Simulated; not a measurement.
# Magnetic state of CuNi from several starts

Wanted: the moments of CuNi and the energy of each order that was tried.

Main program and level: unnamed code; PBEsol; plane-wave spin-polarised DFT, collinear, PAW, self-consistent single point; PAW set soft_1.

## Step 1: Set-up

Symmetry: Cmmm, No. 65, orthorhombic system. Conventional cell: a = 2.574 Å, b = 4.122 Å, c = 4.133 Å, α = 90.00°, β = 90.00°, γ = 90.00°. Cu has 6 Cu at 2.43 to 2.57 Å and 4 Ni at 2.43 Å nearest. Ni has 6 Ni at 2.43 to 2.57 Å and 4 Cu at 2.43 Å nearest. Farther neighbours are not listed.

As a file:

```cif
data_structure
_symmetry_space_group_name_H-M 'P 1'
_symmetry_Int_Tables_number 1
_cell_length_a 2.4301
_cell_length_b 2.4301
_cell_length_c 4.1331
_cell_angle_alpha 90.000
_cell_angle_beta 90.000
_cell_angle_gamma 116.034
_cell_volume 21.93
loop_
_atom_site_label
_atom_site_type_symbol
_atom_site_fract_x
_atom_site_fract_y
_atom_site_fract_z
_atom_site_occupancy
Cu1 Cu 0.50000 0.50000 0.50000 1
Ni2 Ni 0.00000 0.00000 0.00000 1
```

## Step 2: Order 1, typed as ferro +

The density is converged from the given moments; the state reached depends on that start.

All moments start parallel, the simplest order.

Input file input.yaml:

```yaml
crystal:
  lattice:
    - [1.287150885, -2.061245655, 0.0]
    - [1.287150885, 2.061245655, 0.0]
    - [0.0, 0.0, 4.13314932]
  atoms:
    - { symbol: Cu, position: [0.5, 0.5, 0.5] }
    - { symbol: Ni, position: [0.0, 0.0, 0.0], spin: 1.0 }
magnetization:
  spin_polarized: true
kpoints:
  mp_grid: { grid: [18, 18, 10] }
hamiltonian:
  xc: pbesol
  pseudopotentials: { kind: paw, paw: { folder: soft_1 }, xc_functional: pbe }
scf:
  occupations: { method: fermi_dirac, width: 0.1 }
  lower_state_search: "off"
checkpoint:
  write: ground.run
  compress: false
  write_wavefunctions: false
  write_every: 100000
```

Command:

```console
$ dft run input.yaml --threads 4 --pin off --max-ram 8192MiB --backend cpu --events-out ev --progress --plain --runs-dir out
```

Numbers of over 12 decimals in the logs are rounded to 6 here.

What it wrote:

```text
Engine: dft, aarch64-unknown-linux-gnu
Pseudopotentials: kind: paw
Pseudopotential: Cu, paw, valence charge 19, recommended cutoff 420 eV (normal), soft_1/Cu.paw
Pseudopotential: Ni, paw, valence charge 18, recommended cutoff 420 eV (normal), soft_1/Ni.paw
Functional definition: PBEsol
  exchange = pbesol_x
  correlation = pbesol_c
Crystal: 2 atoms, lattice volume = 21.932 Å³
Basis set: ecut = 420 eV, 419 PW (Γ)
Bands: 23, of which v1, the nominal top of the filled ones, is band 19 counted from 1 (18 counted from 0)
Symmetry: 8 space group operations
Space group: Cmmm (ITA 65), of the structure as read, at distance tolerance 2.8e-5 Å
Magnetic group: BNS 65.481 (UNI 579), of the structure as read, at distance tolerance 2.8e-5 Å
k-points: 546 of 3240
Non-local potential: Cu, projectors of the file, l = 0: 3, l = 1: 2, l = 2: 3, l = 3: 1
Non-local potential: Ni, projectors of the file, l = 0: 3, l = 1: 2, l = 2: 3, l = 3: 1
PAW form: soft (Blöchl's): semilocal exchange-correlation on the pseudo side does not see the compensation charge
PAW frozen core: Cu, regenerated for the run's functional, and the local potential with it (the file was generated under x = pbe(κ = 0.804, μ = 0.219515), c = pbe(β = 0.066725))
PAW frozen core: Ni, regenerated for the run's functional, and the local potential with it (the file was generated under x = pbe(κ = 0.804, μ = 0.219515), c = pbe(β = 0.066725))
PAW one-centre angular grid: Cu, 590 points (default); XC on 64 Gauss nodes
PAW one-centre angular grid: Ni, 590 points (default); XC on 64 Gauss nodes
Initial density: superposition of atomic densities (chi_scale 0.1, normalization cell)
Starting moments: Σ|m| = 1 μB on 1 of 2 sites
Initial wavefunctions: pseudopotential atomic-orbital guess
Functional: x = pbesol(κ = 0.804, μ = 0.123457), c = pbesol(β = 0.046)
SCF iter   1: F=—  HF=-12399.342262 eV  |F-HF|=—  |Δ(HF+E_count)|=         —  Δρ=3.69e-1 (↑2.92e-1 ↓3.69e-1)  dr2=7.69e1  dr2_m=1.63e0  M=0.065 μB ∫|m|=0.111 μB  β_m=0.30  ethr=3.10e-3  ⟨swp⟩=4.0  Hψ=89569  notcnv=0
preconditioner: auto → none  [metal: Δε(μ)=0.000 eV  Ē_g=10.570 eV  σ=0.100 eV  W_gap=0.00  n_scr=6 (ndim 8)  ℏωp=36.3 eV  f_vac=0.000  D(μ)=2.22/eV (n_scr^D=30)  sad-step TF]
SCF iter   2: F=—  HF=-12396.957819 eV  |F-HF|=—  |Δ(HF+E_count)|=    2.38e0  Δρ=1.90e-1 (↑1.90e-1 ↓1.78e-1)  dr2=1.55e1  dr2_m=2.02e-2  M=0.536 μB ∫|m|=0.599 μB  β_m=0.30  ethr=3.10e-3  ⟨swp⟩=4.0  Hψ=77716  notcnv=0  defer=7
SCF iter   3: F=—  HF=-12393.837908 eV  |F-HF|=—  |Δ(HF+E_count)|=    3.12e0  Δρ=5.65e-2 (↑2.71e-2 ↓5.65e-2)  dr2=6.64e-1  dr2_m=1.39e-1  M=0.339 μB ∫|m|=0.411 μB  β_m=0.30  ethr=3.10e-3  ⟨swp⟩=3.1  Hψ=60708  notcnv=0  defer=17
SCF iter   4: F=—  HF=-12393.628871 eV  |F-HF|=—  |Δ(HF+E_count)|=   2.09e-1  Δρ=3.57e-2 (↑3.57e-2 ↓1.66e-2)  dr2=2.14e-1  dr2_m=3.89e-2  M=0.388 μB ∫|m|=0.455 μB  β_m=0.30  ethr=1.79e-3  ⟨swp⟩=2.0  Hψ=48766  notcnv=0  defer=91
SCF iter   5: F=—  HF=-12393.606959 eV  |F-HF|=—  |Δ(HF+E_count)|=   2.19e-2  Δρ=1.50e-2 (↑1.50e-2 ↓1.50e-2)  dr2=2.02e-2  dr2_m=3.83e-2  M=0.351 μB ∫|m|=0.419 μB  β_m=0.30  ethr=5.78e-4  ⟨swp⟩=2.1  Hψ=42629  notcnv=0  defer=91
SCF iter   6: F=—  HF=-12393.651383 eV  |F-HF|=—  |Δ(HF+E_count)|=   4.44e-2  Δρ=2.28e-2 (↑2.28e-2 ↓1.35e-2)  dr2=1.71e-1  dr2_m=1.75e-2  M=0.352 μB ∫|m|=0.423 μB  β_m=1.00  ethr=5.46e-5  ⟨swp⟩=2.0  Hψ=43452  notcnv=0  defer=90
SCF iter   7: F=—  HF=-12393.648686 eV  |F-HF|=—  |Δ(HF+E_count)|=   2.70e-3  Δρ=9.50e-3 (↑9.50e-3 ↓7.12e-3)  dr2=3.49e-2  dr2_m=2.38e-3  M=0.319 μB ∫|m|=0.396 μB  β_m=0.30  ethr=5.46e-5  ⟨swp⟩=1.6  Hψ=35206  notcnv=0  defer=70
SCF iter   8: F=—  HF=-12393.649394 eV  |F-HF|=—  |Δ(HF+E_count)|=   7.08e-4  Δρ=7.35e-3 (↑7.35e-3 ↓4.36e-3)  dr2=1.08e-2  dr2_m=3.96e-3  M=0.304 μB ∫|m|=0.378 μB  β_m=0.30  ethr=5.46e-5  ⟨swp⟩=1.0  Hψ=25045  notcnv=0  defer=70
Mixer restart at iter 8: flushing history
spin-set hold released at iteration 8 (site moments contracting): the magnetisation degrees of freedom join the quasi-Newton model from the next iteration; the mixer history was flushed
SCF iter   9: F=—  HF=-12393.653436 eV  |F-HF|=—  |Δ(HF+E_count)|=   4.04e-3  Δρ=1.36e-2 (↑4.08e-3 ↓1.36e-2)  dr2=4.65e-2  dr2_m=7.81e-3  M=0.281 μB ∫|m|=0.351 μB  β_m=0.21  ethr=2.91e-5  ⟨swp⟩=2.0  Hψ=38679  notcnv=0  defer=70  recentre
[...]
SCF iter  16: F=—  HF=-12393.655391 eV  |F-HF|=—  |Δ(HF+E_count)|=   8.54e-5  Δρ=6.04e-4 (↑6.04e-4 ↓5.00e-4)  dr2=1.54e-4  dr2_m=1.59e-5  M=0.007 μB ∫|m|=0.009 μB  β_m=0.85  ethr=3.30e-7  ⟨swp⟩=2.0  Hψ=44984  notcnv=0  defer=70
SCF iter  17: F=—  HF=-12393.655392 eV  |F-HF|=—  |Δ(HF+E_count)|=   2.87e-7  Δρ=1.43e-4 (↑1.43e-4 ↓6.05e-5)  dr2=2.23e-6  dr2_m=1.38e-6  M=-0.002 μB ∫|m|=0.003 μB  β_m=0.88  ethr=3.30e-7  ⟨swp⟩=1.5  Hψ=28937  notcnv=0  defer=70
SCF iter  18: F=—  HF=-12393.655405 eV  |F-HF|=—  |Δ(HF+E_count)|=   1.29e-5  Δρ=5.00e-5 (↑5.00e-5 ↓4.86e-5)  dr2=2.14e-6  dr2_m=1.01e-8  M=0.000 μB ∫|m|=0.000 μB  β_m=0.80  ethr=6.03e-9  ⟨swp⟩=2.1  Hψ=41443  notcnv=0  defer=70
SCF iter  19: F=—  HF=-12393.655404 eV  |F-HF|=—  |Δ(HF+E_count)|=   9.32e-8  Δρ=5.17e-5 (↑4.86e-5 ↓5.17e-5)  dr2=1.97e-6  dr2_m=1.06e-8  M=0.000 μB ∫|m|=0.000 μB  β_m=0.63  ethr=5.78e-9  ⟨swp⟩=1.4  Hψ=26032  notcnv=0  defer=70
SCF iter  20: F=—  HF=-12393.655404 eV  |F-HF|=—  |Δ(HF+E_count)|=   1.30e-7  Δρ=2.00e-5 (↑2.00e-5 ↓1.91e-5)  dr2=3.00e-7  dr2_m=2.27e-9  M=0.000 μB ∫|m|=0.000 μB  β_m=0.73  ethr=5.33e-9  ⟨swp⟩=1.0  Hψ=25067  notcnv=0  defer=70
iter 21 did not close the SCF: its close was put off for a magnetic moment that had not settled (scf_convergence_deferred on its scf_iter line)
SCF iter  21: F=-12393.655404 eV  HF=-12393.655404 eV  |F-HF|=1.80e-8  |Δ(HF+E_count)|=   2.00e-8  Δρ=6.57e-6 (↑6.57e-6 ↓3.46e-6)  dr2=1.94e-8  dr2_m=9.26e-10  M=0.000 μB ∫|m|=0.000 μB  β_m=0.73  ethr=2.70e-10  ⟨swp⟩=1.4  Hψ=55345  notcnv=0
iter 22 did not close the SCF: its close was put off for a magnetic moment that had not settled (scf_convergence_deferred on its scf_iter line)
SCF iter  22: F=-12393.655404 eV  HF=-12393.655404 eV  |F-HF|=1.92e-9  |Δ(HF+E_count)|=  3.62e-10  Δρ=2.37e-6 (↑2.37e-6 ↓1.17e-6)  dr2=1.96e-9  dr2_m=1.24e-10  M=0.000 μB ∫|m|=0.000 μB  β_m=0.70  ethr=5.23e-11  ⟨swp⟩=1.3  Hψ=57724  notcnv=0
SCF iter  23: F=-12393.655404 eV  HF=-12393.655404 eV  |F-HF|=2.55e-11  |Δ(HF+E_count)|=  1.49e-10  Δρ=2.75e-7 (↑2.09e-7 ↓2.75e-7)  dr2=2.51e-11  dr2_m=9.71e-13  M=0.000 μB ∫|m|=0.000 μB  ethr=5.30e-12  ⟨swp⟩=1.2  Hψ=62387  notcnv=0
WARN: the starting moments were not kept: the SCF closed with an absolute magnetisation of 9.1e-6 μB, where they sum to 1 μB in size (1 site). That is at most 0.1 of that sum. Measured as dr2_m measures the in/out step, that magnetisation stands 2.1e-10 eV from none, at or under the dr2_threshold of 1.0e-7 eV: it is no larger than a step whose dr2_m would equal this threshold. The system may hold no moment; this SCF  [...]
SCF 1 converged in 23 iterations: F = -12393.655404 eV  dr2 = 2.51e-11
  greatest PAW one-centre occupation: 1.001 electrons in one spin orbital (limit 2), on the Ni atom at site 1 (counted from 0), in its partial waves of l = 1
SCF converged after 23 iterations
Magnetization: 0.0000 μB (18.5000 up, 18.5000 down)
Absolute magnetization: 0.0000 μB (∫|ρ↑−ρ↓|, with the PAW one-centre terms)
Spin contamination: 0.0000 ħ² per cell (⟨S²⟩ above its minimum at these occupations)
Per-site moments (μB) at R_I (Å): [(-7.476535583881715e-8, 1.002425), (8.46111071346567e-6, 1.002425)]
Free energy (F): -12393.655404 eV
Harris-Foulkes:  -12393.655404 eV  (|F-HF|=2.55e-11)
Internal energy: -12393.592856 eV  (E = F + TS)
E sigma→0 (E₀):  -12393.624130 eV
Entropy (-TS):   -0.062548 eV (-31.274 meV/atom)
Fermi energy:    17.433324 eV
--- Per-component energies (eV) ---
  E_band       = -633.130374
  E_kinetic    = 603.622334
  E_local      = -7129.908212  (includes V_loc(G=0)·N_el)
  E_nonlocal   = 775.434075
  E_hartree    = 3344.246773
  E_xc         = -181.345799
  E_vxc        = -235.048840  (∫ρ·V_xc dr)
  E_paw        = -3400.191662  (= ΣΔE_a)
  E_vpaw       = -1335.724781  (= ΣTr[D̂ρ^β])
  E_aug_tail   = 0.002068  (compensation charges beyond the density's cutoff)
  E_ewald      = -6405.855926
  E_core_change = 0.403492  (= ΣΔE_core)
  E_smearing   = -0.062548  (= −TS)
  E_closure    = -0.000000  (closes the sum)
  Σ components = -12393.655404   (vs F -12393.655404, Δ=0.00e0)
```

Elapsed: 17 s, on 4 threads of Arm Neoverse V1, shared host; peak memory 0.64 GiB.

The site moment vanishes on all atoms.

The run ends non-magnetic by the rule used here (no moment over 0.15 μB; the largest is 0.000).

## Step 3: Start 2: antiferro q=(1/2,1/2,1/2) +−

Wavevectors q are in fractions of the reciprocal vectors of the first cell as typed.

Opposed moments come next.

The cell is doubled to 4 atoms to hold this order.

input.yaml, the sections that differ from step 2:

```yaml
crystal:
  lattice:
    - [2.57430177, -4.12249131, 0.0]
    - [2.57430177, 0.0, 0.0]
    - [1.287150885, -2.061245655, 4.13314932]
  atoms:
    - { symbol: Cu, position: [0.75, 0.5, 0.5] }
    - { symbol: Cu, position: [0.25, 0.5, 0.5] }
    - { symbol: Ni, position: [0.0, 0.0, 0.0], spin: 1.0 }
    - { symbol: Ni, position: [0.5, 0.0, 0.0], spin: -1.0 }
kpoints:
  mp_grid: { grid: [17, 17, 17] }
# magnetization, hamiltonian, scf, checkpoint: as in step 2
```

What it wrote:

```text
[...]
Crystal: 4 atoms, lattice volume = 43.863 Å³
Basis set: ecut = 420 eV, 851 PW (Γ)
Bands: 46, of which v1, the nominal top of the filled ones, is band 37 counted from 1 (36 counted from 0)
[... 1 set-up line left out ...]
[...]
k-points: 729 of 4913
[...]
Starting moments: Σ|m| = 2 μB on 2 of 4 sites
Starting magnetic order: antiferromagnet; a translation exchanges its spin sublattices: spin-degenerate at every k-point
[...]
SCF iter   1: F=—  HF=-24798.703681 eV  |F-HF|=—  |Δ(HF+E_count)|=         —  Δρ=3.32e-1 (↑3.32e-1 ↓3.32e-1)  dr2=1.54e2  dr2_m=3.15e0  M=0.000 μB ∫|m|=0.214 μB  β_m=0.30  ethr=3.10e-3  ⟨swp⟩=4.7  Hψ=104120  notcnv=0  defer=441
[...]
spin=Collinear: Kerker preconditioning applied to the charge; magnetization (m = ρ↑ − ρ↓) channel mixes plain (no charge-response kernel on spin).
SCF iter   2: F=—  HF=-24793.852489 eV  |F-HF|=—  |Δ(HF+E_count)|=    4.85e0  Δρ=1.86e-1 (↑1.86e-1 ↓1.86e-1)  dr2=3.08e1  dr2_m=3.27e-1  M=0.000 μB ∫|m|=0.842 μB  β_m=0.30  ethr=3.10e-3  ⟨swp⟩=4.0  Hψ=95646  notcnv=0  defer=1314
[...]
SCF iter  19: F=-24787.311222 eV  HF=-24787.311222 eV  |F-HF|=1.07e-8  |Δ(HF+E_count)|=   1.50e-9  Δρ=2.82e-6 (↑2.82e-6 ↓2.82e-6)  dr2=9.29e-9  dr2_m=7.10e-11  M=0.000 μB ∫|m|=0.000 μB  ethr=3.60e-11  ⟨swp⟩=1.8  Hψ=69506  notcnv=0
[...]
SCF 1 converged in 19 iterations: F = -24787.311222 eV  dr2 = 9.29e-9
[...]
SCF converged after 19 iterations
Magnetization: 0.0000 μB (37.0000 up, 37.0000 down)
Absolute magnetization: 0.0000 μB (∫|ρ↑−ρ↓|, with the PAW one-centre terms)
[...]
Per-site moments (μB) at R_I (Å): [(-7.039897870581554e-17, 1.002425), (7.039897870581543e-17, 1.002425), (4.625150814568451e-6, 1.002425), (-4.625150814568451e-6, 1.002425)]
Free energy (F): -24787.311222 eV
[...]
Internal energy: -24787.186569 eV  (E = F + TS)
E sigma→0 (E₀):  -24787.248896 eV
Entropy (-TS):   -0.124654 eV (-31.163 meV/atom)
Fermi energy:    17.432710 eV
[...]
```

Elapsed: 41 s, on 4 threads; peak memory 1.7 GiB.

The site moment vanishes on all atoms.

The run ends non-magnetic by the rule used here (no moment over 0.15 μB; the largest is 0.000), 0.103 meV an atom below the first run in free energy.

## Step 4: Outcome

```
lowest state found        : non-magnetic
starts that kept a moment : 0 of 2
```

**Reading.** None of the 2 starts keeps a moment, so these runs find no magnetism at this level; orders in larger cells may still exist. The runs' energies spread over 0.10 meV an atom.

Caveats: The k meshes of the cells are not all equivalent, which blurs small differences. Only free energies at a smearing of 0.1 eV are compared; with states at the Fermi level the differences shift at zero width. Only the starts of this study were tried; further patterns, canted and longer-period orders are not in the ranking. The cell is a computed entry of a database, at its computed volume; whether it is the phase that this substance takes at low temperature was not checked, so the results belong to this structure alone. The program's own search for lower states was off in the run that this rests on.

[Logs and program files are shortened in this print: banners, set-up blocks, solver, clock and traceback lines can be left out without a mark of their own.]

[Logs are printed without paths, hosts, clocks, repeated set-up lines and the standing remarks that a program may print on its own settings, such as how far it seeks lower states.]

[Hosts, paths, dates, database ids (printed as entryN), source tags and the programs' standing remarks are cut or masked in the printed files.]

[Where a cell is said to come from a database of computed structures, the database is the Materials Project.]
